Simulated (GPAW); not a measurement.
**V4GaS8: which magnetic order is lowest**

A self-consistent run ends on one state, which hangs on the start. Several orders of V4GaS8 are started in GPAW and their energies compared.

Method: PBE with U = 3.2 eV on V d; plane waves with GPAW's PAW setups, scalar-relativistic, in GPAW 26.7.0.

**1. Starting point**

The structure is trigonal, space group R3m (No. 160). Conventional cell: a = 6.799 Å, b = 6.799 Å, c = 16.782 Å, α = 90.00°, β = 90.00°, γ = 120.00°. Nearest to V lie 6 S at 2.25 to 2.52 Å. V has 6 S at 2.27 to 2.50 Å nearest. Nearest to Ga lie 4 S at 2.30 to 2.32 Å. Nearest to S lie 1 Ga at 2.32 Å and 3 V at 2.51 Å. Nearest to S lie 1 Ga at 2.30 Å and 3 V at 2.50 to 2.52 Å. Nearest to S lie 3 V at 2.25 to 2.27 Å. Farther neighbours and most contacts between anions are not listed.

Structure file:

```
V Ga S
1.0
     3.39950    1.96270    5.59400
    -3.39950    1.96270    5.59400
     0.00000   -3.92540    5.59400
V Ga S
4 1 8
Direct
  0.39440 0.39440 0.81150
  0.81150 0.39440 0.39440
  0.39440 0.81150 0.39440
  0.39030 0.39030 0.39030
  0.00000 0.00000 0.00000
  0.13840 0.13840 0.13840
  0.13440 0.13440 0.58630
  0.58630 0.13440 0.13440
  0.13440 0.58630 0.13440
  0.62450 0.62450 0.11870
  0.11870 0.62450 0.62450
  0.62450 0.11870 0.62450
  0.62850 0.62850 0.62850
```

**2. Start 1: ferro ++++**

The parallel start comes first: it fits the smallest cell, keeps the most symmetry and shows whether parallel moments form. A Hubbard term is added for the open shell, at a value in common use.

Contents of order1.py:

```python
import json
import numpy as np
from ase import Atoms
from ase.parallel import paropen, parprint
from gpaw import GPAW

atoms = Atoms(['V', 'V', 'V', 'V', 'Ga', 'S', 'S', 'S', 'S', 'S', 'S', 'S', 'S'],
    cell=[[3.3995, 1.96270224, 5.594],
         [-3.3995, 1.96270224, 5.594],
         [0.0, -3.92540448, 5.594]],
    scaled_positions=[[0.3944, 0.3944, 0.8115],
         [0.8115, 0.3944, 0.3944],
         [0.3944, 0.8115, 0.3944],
         [0.3903, 0.3903, 0.3903],
         [0.0, 0.0, 0.0],
         [0.1384, 0.1384, 0.1384],
         [0.1344, 0.1344, 0.5863],
         [0.5863, 0.1344, 0.1344],
         [0.1344, 0.5863, 0.1344],
         [0.6245, 0.6245, 0.1187],
         [0.1187, 0.6245, 0.6245],
         [0.6245, 0.1187, 0.6245],
         [0.6285, 0.6285, 0.6285]],
    pbc=True,
    magmoms=[2.0, 2.0, 2.0, 2.0, 0.0, 0.0, 0.0, 0.0, 0.0, 0.0, 0.0, 0.0, 0.0])
atoms.calc = GPAW(mode={'name': 'pw', 'ecut': 550},
    xc='PBE',
    kpts={'size': (6, 6, 6), 'gamma': True},
    occupations={'name': 'fermi-dirac', 'width': 0.05},
    convergence={'density': 1e-05, 'energy': 1e-05},
    maxiter=200,
    setups={'V': ':d,3.2'},
    txt='order1.txt')
e = atoms.get_potential_energy(force_consistent=True)
res = {'free_energy': e, 'energy_sigma0': atoms.get_potential_energy(), 'fermi_energy': atoms.calc.get_fermi_level()}
res['moments'] = atoms.get_magnetic_moments().tolist()
res['total'] = atoms.get_magnetic_moment()
parprint('site moments (muB):', np.round(res['moments'], 3))
parprint(f"total moment: {res['total']:.3f} muB")
parprint(f'free energy: {e:.6f} eV')
atoms.calc.write('order1.gpw')
with paropen('results.json', 'w') as f:
    json.dump(res, f)
```

Started as:

```bash
OMP_NUM_THREADS=1 mpirun -n 4 gpaw python order1.py > order1.log
```

Numbers of over 12 decimals in the logs are rounded to 6 here.

What it wrote:

```text
site moments (muB): [ 1.787  1.787  1.787  1.884  0.02  -0.084 -0.079 -0.079 -0.079 -0.137
 -0.137 -0.137 -0.154]
total moment: 6.989 muB
free energy: -70.027558 eV

--- order1.txt ---
Input parameters:
  mode=PW(ecut=550),
  convergence={'density': 1e-05, 'energy': 1e-05},
  kpts=MonkhorstPack(size=(6, 6, 6), gamma=True),
  maxiter=200,
  occupations=Occupations(name='fermi-dirac', width=0.05),
  setups={'V': ':d,3.2'},
  xc=XC(name='PBE')

Diagonalizing LCAO Hamiltonian
Converting LCAO to pw mode

            S
          V     V
              S
           V
        S       S
            V

         S       S
           S

            S

            Ga

Atoms  # Å, Bohr magnetons
|    | symbol |         x |         y |         z |    initial magnetic moments |
|----|--------|-----------|-----------|-----------|-----------------------------|
|  0 |      V |  0.000000 | -1.637286 |  8.952078 | ( 0.0000,  0.0000,  2.0000) |
|  1 |      V |  1.417931 |  0.818643 |  8.952078 | ( 0.0000,  0.0000,  2.0000) |
|  2 |      V | -1.417931 |  0.818643 |  8.952078 | ( 0.0000,  0.0000,  2.0000) |
|  3 |      V | -0.000000 | -0.000000 |  6.550015 | ( 0.0000,  0.0000,  2.0000) |
|  4 |     Ga |  0.000000 |  0.000000 |  0.000000 | ( 0.0000,  0.0000,  0.0000) |
|  5 |      S | -0.000000 | -0.000000 |  2.322629 | ( 0.0000,  0.0000,  0.0000) |
|  6 |      S | -0.000000 | -1.773890 |  4.783429 | ( 0.0000,  0.0000,  0.0000) |
|  7 |      S |  1.536234 |  0.886945 |  4.783429 | ( 0.0000,  0.0000,  0.0000) |
|  8 |      S | -1.536234 |  0.886945 |  4.783429 | ( 0.0000,  0.0000,  0.0000) |
|  9 |      S |  0.000000 |  1.985470 |  7.650914 | ( 0.0000,  0.0000,  0.0000) |
| 10 |      S | -1.719467 | -0.992735 |  7.650914 | ( 0.0000,  0.0000,  0.0000) |
| 11 |      S |  1.719467 | -0.992735 |  7.650914 | ( 0.0000,  0.0000,  0.0000) |
| 12 |      S |  0.000000 |  0.000000 | 10.547487 | ( 0.0000,  0.0000,  0.0000) |

Unit cell  # Å
| periodic |         x |         y |        z |  lengths |    angles |
|----------|-----------|-----------|----------|----------|-----------|
|      yes |  3.399500 |  1.962702 | 5.594000 | 6.833860 | 59.662806 |
|      yes | -3.399500 |  1.962702 | 5.594000 | 6.833860 | 59.662806 |
|      yes |  0.000000 | -3.925404 | 5.594000 | 6.833860 | 59.662806 |

Number of symmetries: 6

BZ-sampling:
  Number of BZ points: 216
  Number of IBZ points: 32

  Monkhorst-Pack size: [6, 6, 6]
  Monkhorst-Pack shift: [0.083333, 0.083333, 0.083333]

K-points  # in reciprocal-cell coordinates
|     |                                coordinates |     weight |
|-----|--------------------------------------------|------------|
|   0 | (  0.00000000,   0.00000000,   0.00000000) | 0.00462963 |
|   1 | (  0.16666667,   0.00000000,  -0.16666667) | 0.02777778 |
|   2 | (  0.16666667,   0.00000000,   0.00000000) | 0.02777778 |
|   3 | (  0.16666667,   0.16666667,  -0.16666667) | 0.02777778 |
|   4 | (  0.16666667,   0.16666667,   0.00000000) | 0.02777778 |
|   5 | (  0.16666667,   0.16666667,   0.16666667) | 0.00925926 |
|   6 | (  0.33333333,  -0.16666667,  -0.16666667) | 0.02777778 |
|   7 | (  0.33333333,   0.00000000,  -0.33333333) | 0.02777778 |
|   8 | (  0.33333333,   0.00000000,  -0.16666667) | 0.05555556 |
|   9 | (  0.33333333,   0.00000000,   0.00000000) | 0.02777778 |
| ... |                                            |            |
|  31 | (  0.50000000,   0.50000000,   0.50000000) | 0.00462963 |

Plane wave coefficients: 6585
Cutoff: 550.0 eV

Spin-components: 2 (collinear spins)
Bands:           71
Projectors:      69
Spin-degeneracy: 1
Datatype:        complex128

Parallelization:
  kpt:    4
  domain: 1
  band:   1

Density:
  Valence electrons: 103.0
  Components: 2
  Grid points: [40 40 40]
  Charge: 0.0  # |e|

Potential:
  Grid points: [40 40 40]

species:
  V:
    name:    Vanadium
    Z:       23.0
    valence: 13
    core:    10
    charge:  0.0  # [|e|]
    Hubbard: {U: 3.2,  # eV
              l: 2,
              scale: True}
    compensation charges:
      type: gauss
      rc: 0.37  # [Å]
      lmax: 2
    cutoffs:
      filter: 2.14  # [Å]
      core: 0.96  # [Å]
    projectors
    | kind |    occ | energy [eV] | rcut [Å] |
    |------|--------|-------------|----------|
    |   3s |  2.000 |     -70.222 |    1.254 |
    |   4s |  2.000 |      -4.702 |    1.254 |
    |   3p |  6.000 |     -44.043 |    1.281 |
    |   4p |  0.000 |      -1.444 |    1.281 |
    |   3d |  3.000 |      -5.164 |    1.169 |
    |    d |        |      22.047 |    1.169 |

    Using partial waves for V as LCAO basis

  Ga:
    name:    Gallium
    Z:       31.0
    valence: 3
    core:    28
    charge:  0.0  # [|e|]
    compensation charges:
      type: gauss
      rc: 0.37  # [Å]
      lmax: 2
    cutoffs:
      filter: 2.06  # [Å]
      core: 4.17  # [Å]
    projectors
    | kind |    occ | energy [eV] | rcut [Å] |
    |------|--------|-------------|----------|
    |   4s |  2.000 |      -8.945 |    1.164 |
    |   4p |  1.000 |      -2.580 |    1.164 |
    |    s |        |      18.266 |    1.164 |
    |    p |        |      24.631 |    1.164 |
    |    d |        |       0.000 |    1.164 |

    Using partial waves for Ga as LCAO basis

  S:
    name:    Sulfur
    Z:       16.0
    valence: 6
    core:    10
    charge:  0.0  # [|e|]
    compensation charges:
      type: gauss
      rc: 0.24  # [Å]
      lmax: 2
    cutoffs:
      filter: 1.77  # [Å]
      core: 1.66  # [Å]
    projectors
    | kind |    occ | energy [eV] | rcut [Å] |
    |------|--------|-------------|----------|
    |   3s |  2.000 |     -17.254 |    0.974 |
    |   3p |  4.000 |      -7.008 |    0.979 |
    |    s |        |       9.957 |    0.974 |
    |    p |        |      20.203 |    0.979 |
    |    d |        |       0.000 |    0.900 |

    Using partial waves for S as LCAO basis

Reference energy: -243027.612958  # eV

eigensolver:
  PPCG
  Converge bands: occupied
  niter=2

density mixing:
  MSR1-Mixer
  Pratt-step length: 0.05
  Maximum mixing coefficient: 0.75
  Old densities: 10
  SVD Regularization: 0.005
  Good broyden scale: 1.0
  Trust region scale: 1.0
  Backstep threshold: 4.0
  History deletion threshold: 6.0
  Fourier metric: weight=20.0, sigma=0.015

occupation numbers:
  Fermi-Dirac:
    width: 0.0500  # eV

poisson solver:
  ecut: 4400.0  # eV

xc functional:
  name: PBE with 2 nearest neighbor stencil

convergence criteria:
- Maximum integral of absolute [dens]ity change: 1e-05 electrons / valence electron
- Maximum [total energy] change in last 3 cyles: 1e-05 eV / valence electron
- Maximum integral of absolute [eigenst]ate change: 4e-08 eV^2 / valence electron
maximum number of iterations: 200

SCF iterations
|iter     |      energy | eigst |  dens |  magmom |
|---------|-------------|-------|-------|---------|
|iter:   1|  -70.150924 | +0.79 |       |  +8.0086|
|iter:   2|  -70.318407 | -0.36 | -1.00 |  +7.8980|
|iter:   3|  -69.591056 | -0.30 | -1.06 |  +7.1771|
|iter:   4|  -69.634860 | -1.12 | -1.26 |  +6.8967|
|iter:   5|  -69.438620 | -1.69 | -1.35 |  +6.8697|
|iter:   6|  -69.492307 | -2.38 | -1.45 |  +6.8325|
|iter:   7|  -69.783006 | -1.98 | -1.59 |  +6.7368|
|iter:   8|  -69.918578 | -2.36 | -1.95 |  +6.7975|
|iter:   9|  -69.966198 | -2.77 | -2.30 |  +6.8905|
|iter:  10|  -69.981809 | -3.19 | -2.53 |  +6.9554|
|iter:  11|  -69.988253 | -3.44 | -2.81 |  +6.9984|
|iter:  12|  -69.990548 | -4.06 | -3.06 |  +6.9982|
|iter:  13|  -69.993602 | -3.81 | -3.19 |  +6.9851|
|iter:  14|  -69.994848 | -4.05 | -3.40 |  +6.9892|
|iter:  15|  -69.995546 | -4.20 | -3.46 |  +6.9861|
|iter:  16|  -69.995625c| -5.12 | -3.57 |  +6.9884|
|iter:  17|  -69.995724c| -5.16 | -3.90 |  +6.9878|
|iter:  18|  -69.995768c| -5.59 | -4.06 |  +6.9891|
|iter:  19|  -69.995792c| -5.43 | -4.19 |  +6.9900|
|iter:  20|  -69.995790c| -6.08 | -4.26 |  +6.9894|
|iter:  21|  -69.995784c| -6.27 | -4.49 |  +6.9893|
|iter:  22|  -69.995774c| -6.48 | -4.60 |  +6.9891|
|iter:  23|  -69.995769c| -7.11 | -4.85 |  +6.9890|
|iter:  24|  -69.995766c| -7.47c| -5.02c|  +6.9891|

Converged in 24 steps
Energy contributions relative to reference atoms: (reference = -243027.612958)

Energy contributions:
  Kinetic:         113.424581
  Coulomb:        -105.317997
  Zero:              0.962911
  External:          0.000000
  Xc:              -79.033469
  Entropy:          -0.063584
  Spinorbit:         0.000000
  ----------------------------
  Free energy:     -70.027558
  Extrapolated:    -69.995766

dipole moment: (0.000000, -0.000000, -83.821057)  # |e|*Ang

Total magnetic moment: (0.000000, 0.000000, 6.989124)

Local magnetic moments
|        x |        y |         z |
|----------|----------|-----------|
| 0.000000 | 0.000000 |  1.786584 |  # V    0
| 0.000000 | 0.000000 |  1.786584 |  # V    1
| 0.000000 | 0.000000 |  1.786584 |  # V    2
| 0.000000 | 0.000000 |  1.883518 |  # V    3
| 0.000000 | 0.000000 |  0.019620 |  # Ga   4
| 0.000000 | 0.000000 | -0.084296 |  # S    5
| 0.000000 | 0.000000 | -0.078803 |  # S    6
| 0.000000 | 0.000000 | -0.078803 |  # S    7
| 0.000000 | 0.000000 | -0.078803 |  # S    8
| 0.000000 | 0.000000 | -0.137050 |  # S    9
| 0.000000 | 0.000000 | -0.137050 |  # S   10
| 0.000000 | 0.000000 | -0.137050 |  # S   11
| 0.000000 | 0.000000 | -0.153857 |  # S   12

Fermi level: 7.032
Eigenvalues  # (at kpt = [0.000, 0.000, 0.000])
| band index |      eig [eV] | occ [0-1] |      eig [eV] | occ [0-1] |
|------------|---------------|-----------|---------------|-----------|
|          0 |       -58.462 |     1.000 |       -56.623 |     1.000 |
|        ... |               |           |               |           |
|         45 |         4.934 |     1.000 |         6.253 |     1.000 |
|         46 |         5.068 |     1.000 |         6.256 |     1.000 |
|         47 |         5.068 |     1.000 |         6.256 |     1.000 |
|         48 |         5.439 |     1.000 |         6.860 |     0.969 |
|         49 |         5.604 |     1.000 |         7.792 |     0.000 |
|         50 |         5.604 |     1.000 |         7.793 |     0.000 |
|         51 |         5.947 |     1.000 |         8.919 |     0.000 |
|         52 |         5.969 |     1.000 |         9.164 |     0.000 |
|         53 |         5.970 |     1.000 |         9.218 |     0.000 |
|         54 |         7.021 |     0.554 |         9.218 |     0.000 |
|         55 |         7.022 |     0.548 |        10.277 |     0.000 |
|         56 |         7.698 |     0.000 |        10.430 |     0.000 |
|         57 |         7.758 |     0.000 |        10.430 |     0.000 |
|         58 |         7.758 |     0.000 |        10.502 |     0.000 |
|         59 |         7.877 |     0.000 |        10.503 |     0.000 |
|        ... |               |           |               |           |
|         70 |        10.820 |     0.000 |        11.620 |     0.000 |

No gap
No difference between direct/indirect transitions
```

The job ended after 7.9 min (4 MPI ranks of Arm Neoverse V1, shared host; peak memory 2 GiB; 32 min of CPU time).

Spin moment in the augmentation sphere by atom:

```csv
atom,spin moment in the augmentation sphere (μB)
V1,1.79
V2,1.79
V3,1.79
V4,1.88
Ga5,0.02
S6,-0.08
S7,-0.08
S8,-0.08
S9,-0.08
S10,-0.14
S11,-0.14
S12,-0.14
S13,-0.15
```

This step gave:

* magnetization: 6.989 μB
* final state: ferromagnetic

After 24 cycles the largest moment stands at 1.88 μB.

(Continued in part 2 of 2.)

[Logs and program files are shortened in this print: banners, set-up blocks, solver, clock and traceback lines can be left out without a mark of their own.]

[Logs are printed without paths, hosts, clocks, repeated set-up lines and the standing remarks that a program may print on its own settings, such as how far it seeks lower states.]

[Hosts, paths, dates, database ids (printed as entryN), source tags and the programs' standing remarks are cut or masked in the printed files.]

[Where a cell is said to come from a database of computed structures, the database is the Materials Project.]
